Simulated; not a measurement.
# The self-interstitial Mg_i (6-fold void) in MgSc2S4 (Fd-3m) at charge +2

Aim: the structure, spin and electronic states of Mg_i (6-fold void) in MgSc2S4 (Fd-3m) with charge +2. The model is a cell of 56 host atoms with 1 Mg put in.

Calculated with an electronic-structure code; plane-wave PAW DFT, PBEsol; relaxation and single points of a defect supercell at fixed charge in a uniform background.

## 1. The starting structure

The cell holds 57 atoms: 9 Mg, 16 Sc and 32 S. Its edges and angles: a = 10.581 Å, b = 10.581 Å, c = 10.581 Å, α = 90.0°, β = 90.0°, γ = 90.0°. It derives from MgSc2S4 (space group Fd-3m). Nearest the centre at fractional (0.250, 0.250, 0.008): Mg57 at 0.00 Å, S49 at 2.30 Å, S29 at 2.30 Å, S25 at 2.30 Å, S53 at 2.30 Å, Sc21 at 2.34 Å, Sc17 at 2.34 Å, Mg5 at 2.56 Å. The cell carries charge +2.

Screening for the image-charge correction: ε∞ = 6.61, ε0 = 15.67, from a response run on this crystal (DFPT, PBEsol) at that run's own cell.

The cell's shortest repeat is 10.6 Å.

## 2. Relaxing the atoms, PBEsol

Random displacements of about 0.05 Å break the site symmetry at the start, so that the relaxation can reach a distorted minimum if there is one. Forces are taken at one point at (¼, ¼, ¼). The cell holds 2 electrons fewer than the neutral one, with a uniform background that keeps it neutral on the whole.

File qp2.relax/input.yaml:

```yaml
crystal:
  lattice:
    - [10.58071308, 0.0, 0.0]
    - [0.0, 10.58071308, 0.0]
    - [0.0, 0.0, 10.58071308]
  atoms:
    - { symbol: Mg, position: [0.0, 0.0, 0.0] }
    - { symbol: Mg, position: [0.0, 0.5, 0.5] }
    - { symbol: Mg, position: [0.5, 0.0, 0.5] }
    - { symbol: Mg, position: [0.5, 0.5, 0.0] }
    - { symbol: Mg, position: [0.25, 0.25, 0.25] }
    - { symbol: Mg, position: [0.25, 0.75, 0.75] }
    - { symbol: Mg, position: [0.75, 0.25, 0.75] }
    - { symbol: Mg, position: [0.75, 0.75, 0.25] }
    - { symbol: Sc, position: [0.125, 0.125, 0.625] }
    - { symbol: Sc, position: [0.125, 0.625, 0.125] }
    - { symbol: Sc, position: [0.625, 0.125, 0.125] }
    - { symbol: Sc, position: [0.625, 0.625, 0.625] }
    - { symbol: Sc, position: [0.375, 0.375, 0.625] }
    - { symbol: Sc, position: [0.375, 0.875, 0.125] }
    - { symbol: Sc, position: [0.875, 0.375, 0.125] }
    - { symbol: Sc, position: [0.875, 0.875, 0.625] }
    - { symbol: Sc, position: [0.375, 0.125, 0.875] }
    - { symbol: Sc, position: [0.375, 0.625, 0.375] }
    - { symbol: Sc, position: [0.875, 0.125, 0.375] }
    - { symbol: Sc, position: [0.875, 0.625, 0.875] }
    - { symbol: Sc, position: [0.125, 0.375, 0.875] }
    - { symbol: Sc, position: [0.125, 0.875, 0.375] }
    - { symbol: Sc, position: [0.625, 0.375, 0.375] }
    - { symbol: Sc, position: [0.625, 0.875, 0.875] }
    - { symbol: S, position: [0.38308278, 0.11691722, 0.11691722] }
    - { symbol: S, position: [0.38308278, 0.61691722, 0.61691722] }
    - { symbol: S, position: [0.88308278, 0.11691722, 0.61691722] }
    - { symbol: S, position: [0.88308278, 0.61691722, 0.11691722] }
    - { symbol: S, position: [0.36691722, 0.36691722, 0.86691722] }
    - { symbol: S, position: [0.36691722, 0.86691722, 0.36691722] }
    - { symbol: S, position: [0.86691722, 0.36691722, 0.36691722] }
    - { symbol: S, position: [0.86691722, 0.86691722, 0.86691722] }
    - { symbol: S, position: [0.36691722, 0.13308278, 0.63308278] }
    - { symbol: S, position: [0.36691722, 0.63308278, 0.13308278] }
    - { symbol: S, position: [0.86691722, 0.13308278, 0.13308278] }
    - { symbol: S, position: [0.86691722, 0.63308278, 0.63308278] }
    - { symbol: S, position: [0.11691722, 0.11691722, 0.38308278] }
    - { symbol: S, position: [0.11691722, 0.61691722, 0.88308278] }
    - { symbol: S, position: [0.61691722, 0.11691722, 0.88308278] }
    - { symbol: S, position: [0.61691722, 0.61691722, 0.38308278] }
    - { symbol: S, position: [0.38308278, 0.38308278, 0.38308278] }
    - { symbol: S, position: [0.38308278, 0.88308278, 0.88308278] }
    - { symbol: S, position: [0.88308278, 0.38308278, 0.88308278] }
    - { symbol: S, position: [0.88308278, 0.88308278, 0.38308278] }
    - { symbol: S, position: [0.13308278, 0.36691722, 0.63308278] }
    - { symbol: S, position: [0.13308278, 0.86691722, 0.13308278] }
    - { symbol: S, position: [0.63308278, 0.36691722, 0.13308278] }
    - { symbol: S, position: [0.63308278, 0.86691722, 0.63308278] }
    - { symbol: S, position: [0.13308278, 0.13308278, 0.86691722] }
    - { symbol: S, position: [0.13308278, 0.63308278, 0.36691722] }
    - { symbol: S, position: [0.63308278, 0.13308278, 0.36691722] }
    - { symbol: S, position: [0.63308278, 0.63308278, 0.86691722] }
    - { symbol: S, position: [0.11691722, 0.38308278, 0.11691722] }
    - { symbol: S, position: [0.11691722, 0.88308278, 0.61691722] }
    - { symbol: S, position: [0.61691722, 0.38308278, 0.61691722] }
    - { symbol: S, position: [0.61691722, 0.88308278, 0.11691722] }
  supercell: [1, 1, 1]
  defects: [{ interstitial: { symbol: Mg, position: [0.25, 0.25, 0.007651] } }]
total_charge: 2
basis:
  ecutwfc: 420
  xc_grid: 2
hamiltonian:
  xc: pbesol
kpoints:
  mp_grid: { grid: [1, 1, 1], shift: [0.25, 0.25, 0.25] }
scf:
  occupations: { method: fixed }
  max_iter: 60
output:
  forces: true
  charged_corrections: { epsilon: 6.61, static_epsilon: 15.67 }
relax:
  f_tol: 0.02
  max_steps: 80
  random_displacement: { amplitude: 0.05, seed: 7842 }
checkpoint:
  write: "../qp2.relax.run"
  compress: false
  write_wavefunctions: true
  write_every: 100000
```

On the command line:

```
$ dft run input.yaml --threads 4 --pin off --max-ram 14131MiB --backend cpu --events-out ev --progress --plain --runs-dir out
```

Numbers of over 12 decimals in the logs are rounded to 6 here.

The log of the run:

```text
[... repeated set-up lines and file paths are left out, and long positions are rounded to six places ...]
Engine: dft, aarch64-unknown-linux-gnu
Pseudopotentials: kind: paw
Pseudopotential: Mg, paw, valence charge 10, recommended cutoff 420 eV (normal), Mg.paw
Pseudopotential: Sc, paw, valence charge 11, recommended cutoff 420 eV (normal), Sc.paw
Pseudopotential: S, paw, valence charge 6, recommended cutoff 420 eV (normal), S.paw
Functional definition: PBEsol
  exchange = pbesol_x
  correlation = pbesol_c
Crystal: 57 atoms, lattice volume = 1184.527 Å³
Basis set: ecut = 420 eV, 23031 PW (Γ), exchange–correlation on 144×144×144 points (8 copies of the dense FFT grid, shifted against one another)
Bands: 285, of which v1, the nominal top of the filled ones, is band 228 counted from 1 (227 counted from 0)
Symmetry: 1 space group operations
k-points: 1
Non-local potential: Mg, projectors of the file, l = 0: 3, l = 1: 2, l = 2: 1
Non-local potential: Sc, projectors of the file, l = 0: 3, l = 1: 2, l = 2: 3, l = 3: 1
Non-local potential: S, projectors of the file, l = 0: 2, l = 1: 2, l = 2: 2
PAW form: soft (Blöchl's): semilocal exchange-correlation on the pseudo side does not see the compensation charge
PAW frozen core: Mg, regenerated for the run's functional, and the local potential with it (the file was generated under x = pbe(κ = 0.804, μ = 0.219515), c = pbe(β = 0.066725))
PAW frozen core: Sc, regenerated for the run's functional, and the local potential with it (the file was generated under x = pbe(κ = 0.804, μ = 0.219515), c = pbe(β = 0.066725))
PAW frozen core: S, regenerated for the run's functional, and the local potential with it (the file was generated under x = pbe(κ = 0.804, μ = 0.219515), c = pbe(β = 0.066725))
PAW one-centre angular grid: Mg, 110 points (default); XC on 64 Gauss nodes
PAW one-centre angular grid: Sc, 590 points (default); XC on 64 Gauss nodes
PAW one-centre angular grid: S, 110 points (default); XC on 64 Gauss nodes
Initial density: superposition of atomic densities (neutral atoms scaled as one to the charged cell's electrons: chi_scale 0, normalization atom), corrected by the library's trained network
Initial wavefunctions: pseudopotential atomic-orbital guess
Functional: x = pbesol(κ = 0.804, μ = 0.123457), c = pbesol(β = 0.046)
SCF iter   1: F=—  HF=-79420.380630 eV  |F-HF|=—  |Δ(HF+E_count)|=         —  Δρ=9.10e-3  dr2=1.86e0  ethr=1.77e-3  ⟨swp⟩=5.0  Hψ=759  notcnv=0  defer=54
preconditioner: auto → Resta (q_TF=auto, 2.327 Å⁻¹)  ε∞=6.4  [insulator: Δε(μ)=1.290 eV  Ē_g=7.426 eV  n_scr=250 (ndim 8)  ℏωp=17.3 eV  f_vac=0.021  ε∞_Penn≈6.4]
SCF iter   2: F=—  HF=-79419.964008 eV  |F-HF|=—  |Δ(HF+E_count)|=   4.17e-1  Δρ=2.68e-3  dr2=9.24e-2  ethr=4.07e-4  ⟨swp⟩=2.0  Hψ=388  notcnv=0  defer=53
SCF iter   3: F=—  HF=-79419.942167 eV  |F-HF|=—  |Δ(HF+E_count)|=   2.18e-2  Δρ=1.40e-3  dr2=2.93e-2  ethr=2.03e-5  ⟨swp⟩=3.0  Hψ=412  notcnv=0  defer=55
SCF iter   4: F=—  HF=-79419.934674 eV  |F-HF|=—  |Δ(HF+E_count)|=   7.49e-3  Δρ=2.77e-4  dr2=1.56e-3  ethr=6.42e-6  ⟨swp⟩=3.0  Hψ=464  notcnv=0  defer=55
SCF iter   5: F=—  HF=-79419.935302 eV  |F-HF|=—  |Δ(HF+E_count)|=   6.28e-4  Δρ=1.33e-4  dr2=4.11e-4  ethr=3.42e-7  ⟨swp⟩=2.0  Hψ=506  notcnv=0  defer=55
SCF iter   6: F=—  HF=-79419.935245 eV  |F-HF|=—  |Δ(HF+E_count)|=   5.70e-5  Δρ=3.72e-5  dr2=2.61e-5  ethr=9.02e-8  ⟨swp⟩=2.0  Hψ=453  notcnv=0  defer=55
SCF iter   7: F=-79419.935248 eV  HF=-79419.935249 eV  |F-HF|=1.06e-6  |Δ(HF+E_count)|=   4.91e-6  Δρ=1.34e-5  dr2=3.97e-6  ethr=2.19e-9  ⟨swp⟩=4.0  Hψ=918  notcnv=0
SCF 1 converged in 7 iterations: F = -79419.935248 eV  dr2 = 3.97e-6
  greatest PAW one-centre occupation: 1.000 electrons in one spin orbital (limit 2), on the Mg atom at site 56 (counted from 0), in its partial waves of l = 1
relax step   1: F+E_penalty+E_count = -79419.93524843 eV  Δ(F+E_penalty+E_count) = +0.000e0 eV  max|allowed force component| = 3.569e0 eV/Å  Δτ_max = 0.0000 Å  (7 SCF iters, dr2 threshold 1.00e-5 eV, accepted)
[... the SCF cycles and remarks between the steps are left out from here to the last step ...]
relax step   2: F+E_penalty+E_count = -79422.57172470 eV  Δ(F+E_penalty+E_count) = -2.636e0 eV  max|allowed force component| = 1.651e0 eV/Å  Δτ_max = 0.1978 Å  (6 SCF iters, dr2 threshold 1.00e-4 eV, accepted)
relax step   3: F+E_penalty+E_count = -79423.26773759 eV  Δ(F+E_penalty+E_count) = -6.960e-1 eV  max|allowed force component| = 8.267e-1 eV/Å  Δτ_max = 0.2000 Å  (6 SCF iters, dr2 threshold 1.00e-4 eV, accepted)
relax step   4: F+E_penalty+E_count = -79423.47115003 eV  Δ(F+E_penalty+E_count) = -2.034e-1 eV  max|allowed force component| = 2.999e-1 eV/Å  Δτ_max = 0.1959 Å  (5 SCF iters, dr2 threshold 1.00e-4 eV, accepted)
relax step   5: F+E_penalty+E_count = -79423.51301541 eV  Δ(F+E_penalty+E_count) = -4.187e-2 eV  max|allowed force component| = 9.487e-2 eV/Å  Δτ_max = 0.0628 Å  (6 SCF iters, dr2 threshold 1.18e-5 eV, accepted)
relax step   6: F+E_penalty+E_count = -79423.51950906 eV  Δ(F+E_penalty+E_count) = -6.494e-3 eV  max|allowed force component| = 3.087e-2 eV/Å  Δτ_max = 0.0258 Å  (5 SCF iters, dr2 threshold 9.00e-7 eV, accepted)
relax step   7: F+E_penalty+E_count = -79423.52069960 eV  Δ(F+E_penalty+E_count) = -1.191e-3 eV  max|allowed force component| = 5.455e-2 eV/Å  Δτ_max = 0.0241 Å  (6 SCF iters, accepted)
SCF iter   1: F=—  HF=-79423.521175 eV  |F-HF|=—  |Δ(HF+E_count)|=         —  Δρ=1.76e-4  dr2=3.75e-4  ethr=6.95e-7  ⟨swp⟩=5.0  Hψ=579  notcnv=0  defer=55
SCF iter   2: F=—  HF=-79423.521108 eV  |F-HF|=—  |Δ(HF+E_count)|=   6.70e-5  Δρ=9.07e-5  dr2=8.45e-5  ethr=8.22e-8  ⟨swp⟩=2.0  Hψ=451  notcnv=0  defer=52
SCF iter   3: F=—  HF=-79423.521240 eV  |F-HF|=—  |Δ(HF+E_count)|=   1.31e-4  Δρ=1.68e-5  dr2=4.14e-6  ethr=1.85e-8  ⟨swp⟩=2.0  Hψ=457  notcnv=0  defer=51
SCF iter   4: F=—  HF=-79423.521239 eV  |F-HF|=—  |Δ(HF+E_count)|=   2.65e-7  Δρ=5.55e-6  dr2=6.28e-7  ethr=9.08e-10  ⟨swp⟩=2.0  Hψ=453  notcnv=0  defer=51
SCF iter   5: F=-79423.521239 eV  HF=-79423.521239 eV  |F-HF|=2.48e-8  |Δ(HF+E_count)|=   1.09e-9  Δρ=1.96e-6  dr2=8.16e-8  ethr=2.19e-11  ⟨swp⟩=4.0  Hψ=921  notcnv=0
SCF 8 converged in 5 iterations: F = -79423.521239 eV  dr2 = 8.16e-8
relax step   8: F+E_penalty+E_count = -79423.52123933 eV  Δ(F+E_penalty+E_count) = -5.397e-4 eV  max|allowed force component| = 5.422e-3 eV/Å  Δτ_max = 0.0051 Å  (5 SCF iters, accepted)
NSCF: frozen V_eff on 1 k-points
the band table was solved once a step of the walk had ended and its energy, with any forces and stress, was formed, with the checks that follow a solve (1221 applications of the Hamiltonian). They found nothing against the state; [...]
SCF converged after 5 iterations
Free energy (F): -79423.521239 eV
Harris-Foulkes:  -79423.521239 eV  (|F-HF|=2.48e-8)
Internal energy: -79423.521239 eV  (E = F + TS)
E sigma→0 (E₀):  -79423.521239 eV
Fermi energy:    5.924816 eV
--- Per-component energies (eV) ---
  E_band       = -6098.317403
  E_kinetic    = 8305.118001
  E_local      = -34937.869476  (includes V_loc(G=0)·N_el)
  E_nonlocal   = 3067.728259
  E_hartree    = 12457.841830
  E_xc         = -5013.927441
  E_vxc        = -5222.366179  (∫ρ·V_xc dr)
  E_paw        = -36120.162556  (= ΣΔE_a)
  E_vpaw       = -2226.609064  (= ΣTr[D̂ρ^β])
  E_aug_tail   = 0.000185  (compensation charges beyond the density's cutoff)
  E_ewald      = -27186.826580
  E_core_change = 4.576539  (= ΣΔE_core)
  E_smearing   = -0.000000  (= −TS)
  E_closure    = -0.000000  (closes the sum)
  E_deformation_potential = 27.414179  (in the stress; not in F)
  Σ components = -79423.521239   (vs F -79423.521239, Δ=0.00e0)
--- Forces (eV/Å), atoms counted from 1 ---
  atom   1  Mg     0.00006947     0.00167934    -0.00057019
  atom   2  Mg     0.00035916     0.00063798     0.00094355
  [... 1 atom left out ...]
  atom   4  Mg    -0.00185686    -0.00064402     0.00138482
  atom   5  Mg     0.00108196     0.00110809     0.00062256
  [... 11 atoms left out ...]
  atom  17  Sc    -0.00226534     0.00406089    -0.00411874
  [... 3 atoms left out ...]
  atom  21  Sc     0.00459890    -0.00413121    -0.00542240
  [... 3 atoms left out ...]
  atom  25  S      0.00083208     0.00032132    -0.00190178
  [... 3 atoms left out ...]
  atom  29  S     -0.00145616    -0.00075601     0.00026860
  [... 19 atoms left out ...]
  atom  49  S      0.00046663     0.00147138    -0.00071903
  [... 3 atoms left out ...]
  atom  53  S      0.00009008     0.00112397    -0.00304814
  [... 3 atoms left out ...]
  atom  57  Mg    -0.00513575    -0.00366636     0.00416356
  max |Σ_I F_I| component: 5.01e-5 eV/Å
--- Charged-cell corrections in eV (Makov–Payne, q = +2.000 e, ε = 15.670) ---
  F (periodic)     = -79423.521239  (uncorrected; the corrections below are reported, never added to it)
  E_corr1          = +0.492836  (monopole, q²α_M/2εL)
  F Makov-Payne    = -79423.028403  (F + E_corr1; no measured alignment; for a localised charge, not one spread in a band: unchecked)
  no potential alignment in this run, which stands beside a crystal: run the host's input off dft write-host-input, and read the two finished runs by dft place-levels (neither reads a slab, a wire or a sheet, whose cell leaves a vacuum)
--- Band table (eV) ---
  k-point 0: bands = ["-68.4662", "-68.2744", "-68.2701", "-68.1864", [... 277 left out ...] "10.2545", "10.2725", "10.3068", "10.3407"]
--- Relaxed structure (8 steps of the walk, 8 accepted, 0 SCFs on fresh bases) ---
  F+E_penalty+E_count = -79423.52123933 eV   max|allowed force component| = 5.422e-3 eV/Å
  atoms:
    - { symbol: Mg, position: [-0.000570, -0.000432, -0.000643] }
    - { symbol: Mg, position: [-0.006158, 0.506571, 0.495465] }
    [... 1 atom left out ...]
    - { symbol: Mg, position: [0.500459, 0.500600, -0.000634] }
    - { symbol: Mg, position: [0.250188, 0.250368, 0.293779] }
    [... 11 atoms left out ...]
    - { symbol: Sc, position: [0.391691, 0.108785, 0.842089] }
    [... 3 atoms left out ...]
    - { symbol: Sc, position: [0.108609, 0.391895, 0.842207] }
    [... 3 atoms left out ...]
    - { symbol: S, position: [0.383866, 0.116991, 0.134823] }
    [... 3 atoms left out ...]
    - { symbol: S, position: [0.362591, 0.362728, 0.865645] }
    [... 19 atoms left out ...]
    - { symbol: S, position: [0.136903, 0.137039, 0.865026] }
    [... 3 atoms left out ...]
    - { symbol: S, position: [0.116824, 0.384026, 0.134735] }
    [... 3 atoms left out ...]
    - { symbol: Mg, position: [0.249662, 0.249770, 0.026328] }
```

It took 1.9 min on 4 threads of Arm Neoverse V1, shared host; peak memory 2 GiB; 7.1 min of CPU time.

The steps of the relaxation:

| step | energy less that of the first step (eV) | largest force component (eV/Å) |
| --- | --- | --- |
| 1 | 0.0000 | 3.5688 |
| 2 | -2.6365 | 1.6515 |
| 3 | -3.3325 | 0.8267 |
| 4 | -3.5359 | 0.2999 |
| 5 | -3.5778 | 0.0949 |
| 6 | -3.5843 | 0.0309 |
| 7 | -3.5855 | 0.0545 |
| 8 | -3.5860 | 0.0054 |

The atoms that moved most (Å, from the sites as typed, ahead of the random displacement, the mean shift of all atoms taken out):

| atom | dx | dy | dz | length |
| --- | --- | --- | --- | --- |
| Mg5 | 0.001 | 0.001 | 0.458 | 0.458 |
| Sc17 | 0.176 | -0.174 | -0.353 | 0.431 |
| Sc21 | -0.174 | 0.176 | -0.352 | 0.430 |
| S33 | -0.018 | 0.014 | -0.196 | 0.198 |
| S45 | 0.014 | -0.018 | -0.195 | 0.197 |
| Mg57 | -0.004 | -0.005 | 0.193 | 0.193 |
| S25 | 0.007 | -0.002 | 0.184 | 0.185 |
| S53 | -0.002 | 0.007 | 0.183 | 0.184 |

The largest force component ends at 0.0054 eV/Å, within the tolerance of 0.02 eV/Å. The energy fell by 3.59 eV, counted from the randomly displaced start.

Neighbours of Mg57 at the end:

| atom | distance (Å) |
| --- | --- |
| S25 | 2.304 |
| S53 | 2.304 |
| S29 | 2.397 |
| S49 | 2.400 |
| Mg5 | 2.830 |
| Sc17 | 2.878 |
| Sc21 | 2.878 |
| Mg1 | 3.755 |
| Mg4 | 3.764 |

[end of part 1 of 2]

[Logs are printed without paths, hosts, clocks, repeated set-up lines and the standing remarks that a program may print on its own settings, such as how far it seeks lower states.]

[Hosts, paths, dates, database ids (printed as entryN), source tags and the programs' standing remarks are cut or masked in the printed files.]

[A defect's name tells the site on which it was built; relaxed atoms can leave that site.]

[For some hosts the program warned that the k-mesh of the response run may be too coarse for force constants and the static dielectric constant; such warnings are not shown here.]
